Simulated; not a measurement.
## The substitutional impurity Sb_Al in AlN (F-43m) at charge 0

Wanted: the geometry of Sb_Al at charge 0 in AlN (F-43m), and the states that it brings. We take a cell of 54 host atoms with 1 Al taken out and 1 Sb put in.

Program: an electronic-structure code. Level of theory: plane-wave PAW DFT, r2SCAN; relaxation and single points of a defect supercell. Results are calculated unless marked as measured.

**1. The structure**

The cell holds 54 atoms: 26 Al, 27 N and 1 Sb. Its edges and angles: a = 9.269 Å, b = 9.269 Å, c = 9.269 Å, α = 60.0°, β = 60.0°, γ = 60.0°. It derives from AlN (space group F-43m). Nearest the centre at fractional (0.333, 0.667, 0.667): Sb35 at 0.00 Å, N34 at 1.89 Å, N30 at 1.89 Å, N18 at 1.89 Å, N36 at 1.89 Å, Al23 at 3.09 Å, Al31 at 3.09 Å, Al5 at 3.09 Å.

Coordinates:

```xyz
54
Lattice="0.0000 6.5542 6.5542 6.5542 0.0000 6.5542 6.5542 6.5542 0.0000" Properties=species:S:1:pos:R:3 pbc="T T T"
Al    0.0000    0.0000    0.0000
N     1.0924    1.0924    1.0924
Al    2.1847    2.1847    0.0000
N     3.2771    3.2771    1.0924
Al    4.3695    4.3695    0.0000
N     5.4618    5.4618    1.0924
Al    2.1847    0.0000    2.1847
N     3.2771    1.0924    3.2771
Al    4.3695    2.1847    2.1847
N     5.4618    3.2771    3.2771
Al    6.5542    4.3695    2.1847
N     7.6466    5.4618    3.2771
Al    4.3695    0.0000    4.3695
N     5.4618    1.0924    5.4618
Al    6.5542    2.1847    4.3695
N     7.6466    3.2771    5.4618
Al    8.7389    4.3695    4.3695
N     9.8313    5.4618    5.4618
Al    0.0000    2.1847    2.1847
N     1.0924    3.2771    3.2771
Al    2.1847    4.3695    2.1847
N     3.2771    5.4618    3.2771
Al    4.3695    6.5542    2.1847
N     5.4618    7.6466    3.2771
Al    2.1847    2.1847    4.3695
N     3.2771    3.2771    5.4618
Al    4.3695    4.3695    4.3695
N     5.4618    5.4618    5.4618
Al    6.5542    6.5542    4.3695
N     7.6466    7.6466    5.4618
Al    4.3695    2.1847    6.5542
N     5.4618    3.2771    7.6466
Al    6.5542    4.3695    6.5542
N     7.6466    5.4618    7.6466
Sb    8.7389    6.5542    6.5542
N     9.8313    7.6466    7.6466
Al    0.0000    4.3695    4.3695
N     1.0924    5.4618    5.4618
Al    2.1847    6.5542    4.3695
N     3.2771    7.6466    5.4618
Al    4.3695    8.7389    4.3695
N     5.4618    9.8313    5.4618
Al    2.1847    4.3695    6.5542
N     3.2771    5.4618    7.6466
Al    4.3695    6.5542    6.5542
N     5.4618    7.6466    7.6466
Al    6.5542    8.7389    6.5542
N     7.6466    9.8313    7.6466
Al    4.3695    4.3695    8.7389
N     5.4618    5.4618    9.8313
Al    6.5542    6.5542    8.7389
N     7.6466    7.6466    9.8313
Al    8.7389    8.7389    8.7389
N     9.8313    9.8313    9.8313
```

Screening for the image-charge correction: ε∞ = 4.64, ε0 = 8.51, computed on the host (DFPT, PBEsol, on the r2SCAN cell), and a cell off the functional's own equilibrium shifts the ionic part.

The cell's shortest repeat is 9.3 Å.

**2. Relaxation, r2SCAN**

Each atom starts 0.05 Å or so off its site in a random direction: a symmetric start keeps its symmetry, and would miss off-centre moves and Jahn–Teller distortions. Forces are taken at one point at (¼, ¼, ¼).

q0.relax/input.yaml

```yaml
crystal:
  lattice:
    - [0.0, 6.55418986, 6.55418986]
    - [6.55418986, 0.0, 6.55418986]
    - [6.55418986, 6.55418986, 0.0]
  atoms:
    - { symbol: Al, position: [0.0, 0.0, 0.0] }
    - { symbol: "N", position: [0.08333333, 0.08333333, 0.08333333] }
    - { symbol: Al, position: [0.0, 0.0, 0.33333333] }
    - { symbol: "N", position: [0.08333333, 0.08333333, 0.41666667] }
    - { symbol: Al, position: [0.0, 0.0, 0.66666667] }
    - { symbol: "N", position: [0.08333333, 0.08333333, 0.75] }
    - { symbol: Al, position: [0.0, 0.33333333, 0.0] }
    - { symbol: "N", position: [0.08333333, 0.41666667, 0.08333333] }
    - { symbol: Al, position: [0.0, 0.33333333, 0.33333333] }
    - { symbol: "N", position: [0.08333333, 0.41666667, 0.41666667] }
    - { symbol: Al, position: [0.0, 0.33333333, 0.66666667] }
    - { symbol: "N", position: [0.08333333, 0.41666667, 0.75] }
    - { symbol: Al, position: [0.0, 0.66666667, 0.0] }
    - { symbol: "N", position: [0.08333333, 0.75, 0.08333333] }
    - { symbol: Al, position: [0.0, 0.66666667, 0.33333333] }
    - { symbol: "N", position: [0.08333333, 0.75, 0.41666667] }
    - { symbol: Al, position: [0.0, 0.66666667, 0.66666667] }
    - { symbol: "N", position: [0.08333333, 0.75, 0.75] }
    - { symbol: Al, position: [0.33333333, 0.0, 0.0] }
    - { symbol: "N", position: [0.41666667, 0.08333333, 0.08333333] }
    - { symbol: Al, position: [0.33333333, 0.0, 0.33333333] }
    - { symbol: "N", position: [0.41666667, 0.08333333, 0.41666667] }
    - { symbol: Al, position: [0.33333333, 0.0, 0.66666667] }
    - { symbol: "N", position: [0.41666667, 0.08333333, 0.75] }
    - { symbol: Al, position: [0.33333333, 0.33333333, 0.0] }
    - { symbol: "N", position: [0.41666667, 0.41666667, 0.08333333] }
    - { symbol: Al, position: [0.33333333, 0.33333333, 0.33333333] }
    - { symbol: "N", position: [0.41666667, 0.41666667, 0.41666667] }
    - { symbol: Al, position: [0.33333333, 0.33333333, 0.66666667] }
    - { symbol: "N", position: [0.41666667, 0.41666667, 0.75] }
    - { symbol: Al, position: [0.33333333, 0.66666667, 0.0] }
    - { symbol: "N", position: [0.41666667, 0.75, 0.08333333] }
    - { symbol: Al, position: [0.33333333, 0.66666667, 0.33333333] }
    - { symbol: "N", position: [0.41666667, 0.75, 0.41666667] }
    - { symbol: Sb, position: [0.33333333, 0.66666667, 0.66666667] }
    - { symbol: "N", position: [0.41666667, 0.75, 0.75] }
    - { symbol: Al, position: [0.66666667, 0.0, 0.0] }
    - { symbol: "N", position: [0.75, 0.08333333, 0.08333333] }
    - { symbol: Al, position: [0.66666667, 0.0, 0.33333333] }
    - { symbol: "N", position: [0.75, 0.08333333, 0.41666667] }
    - { symbol: Al, position: [0.66666667, 0.0, 0.66666667] }
    - { symbol: "N", position: [0.75, 0.08333333, 0.75] }
    - { symbol: Al, position: [0.66666667, 0.33333333, 0.0] }
    - { symbol: "N", position: [0.75, 0.41666667, 0.08333333] }
    - { symbol: Al, position: [0.66666667, 0.33333333, 0.33333333] }
    - { symbol: "N", position: [0.75, 0.41666667, 0.41666667] }
    - { symbol: Al, position: [0.66666667, 0.33333333, 0.66666667] }
    - { symbol: "N", position: [0.75, 0.41666667, 0.75] }
    - { symbol: Al, position: [0.66666667, 0.66666667, 0.0] }
    - { symbol: "N", position: [0.75, 0.75, 0.08333333] }
    - { symbol: Al, position: [0.66666667, 0.66666667, 0.33333333] }
    - { symbol: "N", position: [0.75, 0.75, 0.41666667] }
    - { symbol: Al, position: [0.66666667, 0.66666667, 0.66666667] }
    - { symbol: "N", position: [0.75, 0.75, 0.75] }
  host:
    repeats: [3, 3, 3]
    atoms:
      - { symbol: Al, position: [0.0, 0.0, 0.0] }
      - { symbol: "N", position: [0.25, 0.25, 0.25] }
basis:
  ecutwfc: 500
  xc_grid: 2
hamiltonian:
  xc: r2scan
  pseudopotentials: { kind: paw, paw: { folder: soft_1 } }
kpoints:
  mp_grid: { grid: [1, 1, 1], shift: [0.25, 0.25, 0.25] }
scf:
  occupations: { method: fixed }
  max_iter: 100
output:
  forces: true
  charged_corrections:
    epsilon: 4.64
    static_epsilon: 8.51
    defect_position: [0.333333, 0.666667, 0.666667]
relax:
  f_tol: 0.02
  max_steps: 80
  random_displacement: { amplitude: 0.05, seed: 110 }
checkpoint:
  write: "../q0.relax.run"
  compress: false
  write_wavefunctions: true
  write_every: 100000
```

The run is started by

```
$ dft run input.yaml --threads 4 --pin off --max-ram 7536MiB --backend cpu --events-out ev --progress --plain --runs-dir out
```

Numbers of over 12 decimals in the logs are rounded to 6 here.

The program printed:

```text
[... repeated set-up lines and file paths are left out, and long positions are rounded to six places ...]
Engine: dft, aarch64-unknown-linux-gnu
Pseudopotentials: kind: paw
Pseudopotential: Al, paw, valence charge 3, recommended cutoff 500 eV (meta_gga), soft_1/Al.paw
Pseudopotential: N, paw, valence charge 5, recommended cutoff 500 eV (meta_gga), soft_1/N.paw
Pseudopotential: Sb, paw, valence charge 15, recommended cutoff 500 eV (meta_gga), soft_1/Sb.paw
Functional definition: r2SCAN
  parameter k0 = 0.174
  parameter k1 = 0.065
  parameter a1 = 4.9479
  exchange = r2scan_x(k0 = k0, k1 = k1, a1 = a1)
  correlation = r2scan_c
Crystal: 54 atoms, lattice volume = 563.102 Å³
Basis set: ecut = 500 eV, 14331 PW (Γ), exchange–correlation on 144×144×144 points (8 copies of the dense FFT grid, shifted against one another)
Bands: 168, of which v1, the nominal top of the filled ones, is band 114 counted from 1 (113 counted from 0)
Symmetry: 1 space group operations
k-points: 1
Non-local potential: Al, projectors of the file, l = 0: 2, l = 1: 2, l = 2: 1
Non-local potential: N, projectors of the file, l = 0: 2, l = 1: 2, l = 2: 1
Non-local potential: Sb, projectors of the file, l = 0: 2, l = 1: 2, l = 2: 2, l = 3: 1
PAW form: soft (Blöchl's): semilocal exchange-correlation on the pseudo side does not see the compensation charge
PAW frozen core: Al, regenerated for the run's functional (the file was generated under x = pbe(κ = 0.804, μ = 0.219515), c = pbe(β = 0.066725))
PAW frozen core: N, regenerated for the run's functional (the file was generated under x = pbe(κ = 0.804, μ = 0.219515), c = pbe(β = 0.066725))
PAW frozen core: Sb, regenerated for the run's functional (the file was generated under x = pbe(κ = 0.804, μ = 0.219515), c = pbe(β = 0.066725))
PAW one-centre angular grid: Al, 302 points (default); XC on 160 Gauss nodes
PAW one-centre angular grid: N, 302 points (default); XC on 160 Gauss nodes
PAW one-centre angular grid: Sb, 590 points (default); XC on 160 Gauss nodes
Initial density: superposition of atomic densities (chi_scale 0.1, normalization cell, long waves kept (reshape's long-wave potential 0.13 eV rms))
Initial wavefunctions: pseudopotential atomic-orbital guess
Functional: x = r2scan, c = r2scan; τ floored in thin density (d = 2e-4 eV/Å³)
SCF iter   1: F=—  HF=-31041.518267 eV  |F-HF|=—  |Δ(HF+E_count)|=         —  Δρ=1.37e-1  dr2=1.29e2  dr2_τ=1.51e1  ethr=3.10e-3  ⟨swp⟩=5.0  Hψ=576  notcnv=0  defer=51
preconditioner: auto → Resta (q_TF=auto, 2.347 Å⁻¹)  ε∞=3.3  [insulator: Δε(μ)=1.016 eV  Ē_g=15.295 eV  n_scr=112 (ndim 8)  ℏωp=23.1 eV  f_vac=0.000  ε∞_Penn≈3.3]
SCF iter   2: F=—  HF=-31009.770302 eV  |F-HF|=—  |Δ(HF+E_count)|=    3.17e1  Δρ=4.74e-2  dr2=8.69e0  dr2_τ=2.81e0  ethr=3.10e-3  ⟨swp⟩=4.0  Hψ=372  notcnv=0  defer=50
SCF iter   3: F=—  HF=-31012.102329 eV  |F-HF|=—  |Δ(HF+E_count)|=    2.33e0  Δρ=2.41e-2  dr2=2.08e0  dr2_τ=1.13e-1  ethr=3.10e-3  ⟨swp⟩=3.0  Hψ=261  notcnv=0  defer=51
SCF iter   4: F=—  HF=-31012.409181 eV  |F-HF|=—  |Δ(HF+E_count)|=   3.07e-1  Δρ=4.59e-3  dr2=2.19e-1  dr2_τ=1.14e-2  ethr=9.12e-4  ⟨swp⟩=3.0  Hψ=233  notcnv=0  defer=51
SCF iter   5: F=—  HF=-31012.384948 eV  |F-HF|=—  |Δ(HF+E_count)|=   2.42e-2  Δρ=1.65e-3  dr2=1.69e-2  dr2_τ=1.26e-3  ethr=9.59e-5  ⟨swp⟩=3.0  Hψ=207  notcnv=0  defer=52
SCF iter   6: F=—  HF=-31012.386052 eV  |F-HF|=—  |Δ(HF+E_count)|=   1.10e-3  Δρ=6.21e-4  dr2=2.54e-3  dr2_τ=2.68e-4  ethr=7.41e-6  ⟨swp⟩=2.0  Hψ=222  notcnv=0  defer=52
SCF iter   7: F=—  HF=-31012.385900 eV  |F-HF|=—  |Δ(HF+E_count)|=   1.51e-4  Δρ=2.19e-4  dr2=3.27e-4  dr2_τ=1.82e-5  ethr=1.11e-6  ⟨swp⟩=2.0  Hψ=232  notcnv=0  defer=52
SCF iter   8: F=—  HF=-31012.385960 eV  |F-HF|=—  |Δ(HF+E_count)|=   5.96e-5  Δρ=5.68e-5  dr2=2.11e-5  dr2_τ=2.19e-6  ethr=1.43e-7  ⟨swp⟩=2.0  Hψ=230  notcnv=0  defer=52
SCF iter   9: F=-31012.385960 eV  HF=-31012.385960 eV  |F-HF|=3.15e-7  |Δ(HF+E_count)|=   2.89e-8  Δρ=2.03e-5  dr2=2.15e-6  dr2_τ=2.46e-7  ethr=4.39e-9  ⟨swp⟩=5.0  Hψ=510  notcnv=0
SCF 1 converged in 9 iterations: F = -31012.385960 eV  dr2 = 2.15e-6
  greatest PAW one-centre occupation: 0.996 electrons in one spin orbital (limit 2), on the Sb atom at site 34 (counted from 0), in its partial waves of l = 2
relax step   1: F+E_penalty+E_count = -31012.38595982 eV  Δ(F+E_penalty+E_count) = +0.000e0 eV  max|allowed force component| = 3.162e0 eV/Å  Δτ_max = 0.0000 Å  (9 SCF iters, dr2 threshold 1.00e-5 eV, accepted)
[... the SCF cycles and remarks between the steps are left out from here to the last step ...]
relax step   2: F+E_penalty+E_count = -31015.16828054 eV  Δ(F+E_penalty+E_count) = -2.782e0 eV  max|allowed force component| = 2.407e0 eV/Å  Δτ_max = 0.1409 Å  (7 SCF iters, dr2 threshold 1.00e-4 eV, accepted)
relax step   3: F+E_penalty+E_count = -31016.52254062 eV  Δ(F+E_penalty+E_count) = -1.354e0 eV  max|allowed force component| = 5.930e-1 eV/Å  Δτ_max = 0.1955 Å  (6 SCF iters, dr2 threshold 1.00e-4 eV, accepted)
relax step   4: F+E_penalty+E_count = -31016.66558322 eV  Δ(F+E_penalty+E_count) = -1.430e-1 eV  max|allowed force component| = 2.532e-1 eV/Å  Δτ_max = 0.0461 Å  (5 SCF iters, dr2 threshold 2.20e-5 eV, accepted)
relax step   5: F+E_penalty+E_count = -31016.63803459 eV  Δ(F+E_penalty+E_count) = +2.755e-2 eV  max|allowed force component| = 6.785e-1 eV/Å  Δτ_max = 0.0973 Å  (7 SCF iters, dr2 threshold 4.01e-6 eV, rejected (line search))
relax step   6: F+E_penalty+E_count = -31016.69112818 eV  Δ(F+E_penalty+E_count) = -2.554e-2 eV  max|allowed force component| = 2.608e-1 eV/Å  Δτ_max = 0.0486 Å  (8 SCF iters, accepted)
relax step   7: F+E_penalty+E_count = -31016.69851657 eV  Δ(F+E_penalty+E_count) = -7.388e-3 eV  max|allowed force component| = 4.918e-2 eV/Å  Δτ_max = 0.0179 Å  (4 SCF iters, dr2 threshold 1.24e-5 eV, accepted)
SCF iter   1: F=—  HF=-31016.699381 eV  |F-HF|=—  |Δ(HF+E_count)|=         —  Δρ=3.41e-4  dr2=6.53e-4  dr2_τ=1.82e-3  ethr=2.72e-6  ⟨swp⟩=5.0  Hψ=337  notcnv=0  defer=52
SCF iter   2: F=—  HF=-31016.699368 eV  |F-HF|=—  |Δ(HF+E_count)|=   1.26e-5  Δρ=1.82e-4  dr2=1.66e-4  dr2_τ=6.47e-6  ethr=2.86e-7  ⟨swp⟩=2.0  Hψ=290  notcnv=0  defer=51
SCF iter   3: F=—  HF=-31016.699330 eV  |F-HF|=—  |Δ(HF+E_count)|=   3.82e-5  Δρ=7.23e-5  dr2=3.01e-5  dr2_τ=5.31e-6  ethr=7.28e-8  ⟨swp⟩=2.0  Hψ=231  notcnv=0  defer=50
SCF iter   4: F=—  HF=-31016.699123 eV  |F-HF|=—  |Δ(HF+E_count)|=   2.08e-4  Δρ=2.03e-5  dr2=1.43e-6  dr2_τ=1.44e-7  ethr=1.32e-8  ⟨swp⟩=2.0  Hψ=227  notcnv=0  defer=50
SCF iter   5: F=—  HF=-31016.699123 eV  |F-HF|=—  |Δ(HF+E_count)|=   5.88e-7  Δρ=5.37e-6  dr2=1.27e-7  dr2_τ=1.59e-8  ethr=6.29e-10  ⟨swp⟩=2.0  Hψ=230  notcnv=0  defer=50
SCF iter   6: F=-31016.699123 eV  HF=-31016.699123 eV  |F-HF|=4.29e-9  |Δ(HF+E_count)|=   6.23e-8  Δρ=1.76e-6  dr2=1.52e-8  dr2_τ=2.47e-9  ethr=4.39e-11  ⟨swp⟩=4.0  Hψ=509  notcnv=0
SCF 8 converged in 6 iterations: F = -31016.699123 eV  dr2 = 1.52e-8
relax step   8: F+E_penalty+E_count = -31016.69912343 eV  Δ(F+E_penalty+E_count) = -6.069e-4 eV  max|allowed force component| = 1.181e-2 eV/Å  Δτ_max = 0.0045 Å  (6 SCF iters, accepted)
NSCF: frozen V_eff on 1 k-points
the band table was solved once a step of the walk had ended and its energy, with any forces and stress, was formed, with the checks that follow a solve (953 applications of the Hamiltonian). They found nothing against the state; [...]
iter 1 solved again at ethr=6.67e-12 eV; its pass at ethr=3.10e-3 eV (dr2=1.52e-8 eV) is discarded
SCF iter   1: F=—  HF=-31016.699123 eV  |F-HF|=—  |Δ(HF+E_count)|=         —  Δρ=1.76e-6  dr2=1.52e-8  dr2_τ=2.47e-9  ethr=6.67e-12  ⟨swp⟩=1.0  Hψ=470  notcnv=0
SCF iter   2: F=-31016.699123 eV  HF=-31016.699123 eV  |F-HF|=1.79e-9  |Δ(HF+E_count)|=  4.44e-10  Δρ=7.08e-7  dr2=2.02e-9  dr2_τ=3.72e-10  ethr=6.67e-12  ⟨swp⟩=3.0  Hψ=392  notcnv=0
SCF 9 converged in 2 iterations: F = -31016.699123 eV  dr2 = 2.02e-9
NSCF: frozen V_eff on 1 k-points
the band table was solved once a step of the walk had ended and its energy, with any forces and stress, was formed, with the checks that follow a solve (654 applications of the Hamiltonian). They found nothing against the state; [...]
SCF converged after 2 iterations
Free energy (F): -31016.699123 eV
Harris-Foulkes:  -31016.699123 eV  (|F-HF|=1.79e-9)
Internal energy: -31016.699123 eV  (E = F + TS)
E sigma→0 (E₀):  -31016.699123 eV
Fermi energy:    9.797601 eV
--- Per-component energies (eV) ---
  E_band       = 195.659274
  E_kinetic    = 4419.947342
  E_local      = -7659.123903  (includes V_loc(G=0)·N_el)
  E_nonlocal   = 1561.764173
  E_hartree    = 2991.605366
  E_xc         = -2659.282675
  E_vxc        = -3251.375509  (∫ρ·V_xc dr)
  E_paw        = -20429.016946  (= ΣΔE_a)
  E_vpaw       = -1032.702878  (= ΣTr[D̂ρ^β])
  E_aug_tail   = -0.000125  (compensation charges beyond the density's cutoff)
  E_vtau       = 173.939324  (kinetic-family band-sum trace: ∫τ·v_τ [+ j·A + Jᵃ·Aᵃ] dr)
  E_ewald      = -9240.737351
  E_core_change = -1.855003  (= ΣΔE_core)
  E_smearing   = -0.000000  (= −TS)
  E_closure    = 0.000000  (closes the sum)
  Σ components = -31016.699123   (vs F -31016.699123, Δ=0.00e0)
--- Forces (eV/Å), atoms counted from 1 ---
  atom   1  Al    -0.00099313    -0.00214120     0.00118651
  atom   2  N     -0.00076861     0.00002109    -0.00252204
  [... 2 atoms left out ...]
  atom   5  Al     0.00057289    -0.00206615     0.00780062
  [... 7 atoms left out ...]
  atom  13  Al     0.00000601     0.00376088    -0.00320345
  [... 4 atoms left out ...]
  atom  18  N     -0.01184374    -0.00572001     0.00001551
  [... 4 atoms left out ...]
  atom  23  Al    -0.00677149     0.00303512    -0.00617928
  [... 6 atoms left out ...]
  atom  30  N     -0.00345553    -0.00999941     0.00483568
  atom  31  Al     0.00187364     0.00328143     0.00301333
  [... 2 atoms left out ...]
  atom  34  N     -0.00896992    -0.00213615    -0.00940695
  atom  35  Sb     0.00600423    -0.00355573    -0.00242610
  atom  36  N     -0.00556078    -0.00294092    -0.00390601
  [... 16 atoms left out ...]
  atom  53  Al     0.00563026     0.00103260    -0.00021200
  [... 1 atom left out ...]
  max |Σ_I F_I| component: 3.49e-2 eV/Å
--- Band table (eV) ---
  k-point 0: bands = ["-21.0672", "-21.0671", "-20.8913", "-20.8912", [... 160 left out ...] "18.4466", "18.7751", "18.7753", "18.9038"]
--- Relaxed structure (8 steps of the walk, 7 accepted, 0 SCFs on fresh bases) ---
  F+E_penalty+E_count = -31016.69912343 eV   max|allowed force component| = 1.181e-2 eV/Å
  atoms:
    - { symbol: Al, position: [-0.000535, 0.000893, 0.001186] }
    - { symbol: N, position: [0.083390, 0.084361, 0.084633] }
    [... 2 atoms left out ...]
    - { symbol: Al, position: [-0.007368, 0.009098, 0.669174] }
    [... 7 atoms left out ...]
    - { symbol: Al, position: [-0.007391, 0.668872, 0.009442] }
    [... 4 atoms left out ...]
    - { symbol: N, position: [0.046568, 0.769109, 0.769462] }
    [... 4 atoms left out ...]
    - { symbol: Al, position: [0.331079, 0.000724, 0.664984] }
    [... 6 atoms left out ...]
    - { symbol: N, position: [0.435507, 0.380067, 0.769511] }
    - { symbol: Al, position: [0.331083, 0.664745, 0.000854] }
    [... 2 atoms left out ...]
    - { symbol: N, position: [0.435452, 0.769142, 0.380531] }
    - { symbol: Sb, position: [0.317309, 0.650822, 0.651226] }
    - { symbol: N, position: [0.411955, 0.745632, 0.745841] }
    [... 16 atoms left out ...]
    - { symbol: Al, position: [0.667007, 0.664735, 0.664981] }
    [... 1 atom left out ...]
```

The job ended after 70 s (4 threads of Arm Neoverse V1, shared host; peak memory 1.2 GiB; 4.4 min of CPU time).

Step by step:

| step | energy less that of the first step (eV) | largest force component (eV/Å) |
| --- | --- | --- |
| 1 | 0.0000 | 3.1619 |
| 2 | -2.7823 | 2.4067 |
| 3 | -4.1366 | 0.5930 |
| 4 | -4.2796 | 0.2532 |
| 5 | -4.2521 | 0.6785 |
| 6 | -4.3052 | 0.2608 |
| 7 | -4.3126 | 0.0492 |
| 8 | -4.3132 | 0.0118 |

Relaxation step 5 was tried and not accepted.

The atoms that moved most (Å, from the sites as typed, ahead of the random displacement, the mean shift of all atoms taken out):

| atom | dx | dy | dz | length |
| --- | --- | --- | --- | --- |
| Sb35 | -0.208 | -0.208 | -0.208 | 0.361 |
| N30 | -0.115 | 0.250 | -0.116 | 0.299 |
| N18 | 0.249 | -0.115 | -0.115 | 0.298 |
| N34 | -0.115 | -0.115 | 0.249 | 0.297 |
| N36 | -0.059 | -0.060 | -0.059 | 0.103 |
| Al25 | 0.012 | 0.073 | -0.034 | 0.081 |
| Al13 | 0.073 | 0.012 | -0.034 | 0.081 |
| Al47 | -0.033 | 0.073 | 0.012 | 0.081 |

The largest force component ends at 0.0118 eV/Å, within the tolerance of 0.02 eV/Å. The energy fell by 4.31 eV, counted from the randomly displaced start.

Neighbours of Sb35 at the end:

| atom | distance (Å) |
| --- | --- |
| N34 | 2.097 |
| N18 | 2.098 |
| N30 | 2.098 |
| N36 | 2.150 |
| Al29 | 2.807 |
| Al17 | 2.807 |
| Al33 | 2.808 |
| Al51 | 3.188 |
| Al47 | 3.188 |
| Al25 | 3.189 |
| Al13 | 3.189 |
| Al21 | 3.189 |
| Al5 | 3.189 |

(Continued in part 2 of 2.)

[Logs are printed without paths, hosts, clocks, repeated set-up lines and the standing remarks that a program may print on its own settings, such as how far it seeks lower states.]

[Hosts, paths, dates, database ids (printed as entryN), source tags and the programs' standing remarks are cut or masked in the printed files.]

[A defect's name tells the site on which it was built; relaxed atoms can leave that site.]

[For some hosts the program warned that the k-mesh of the response run may be too coarse for force constants and the static dielectric constant; such warnings are not shown here.]
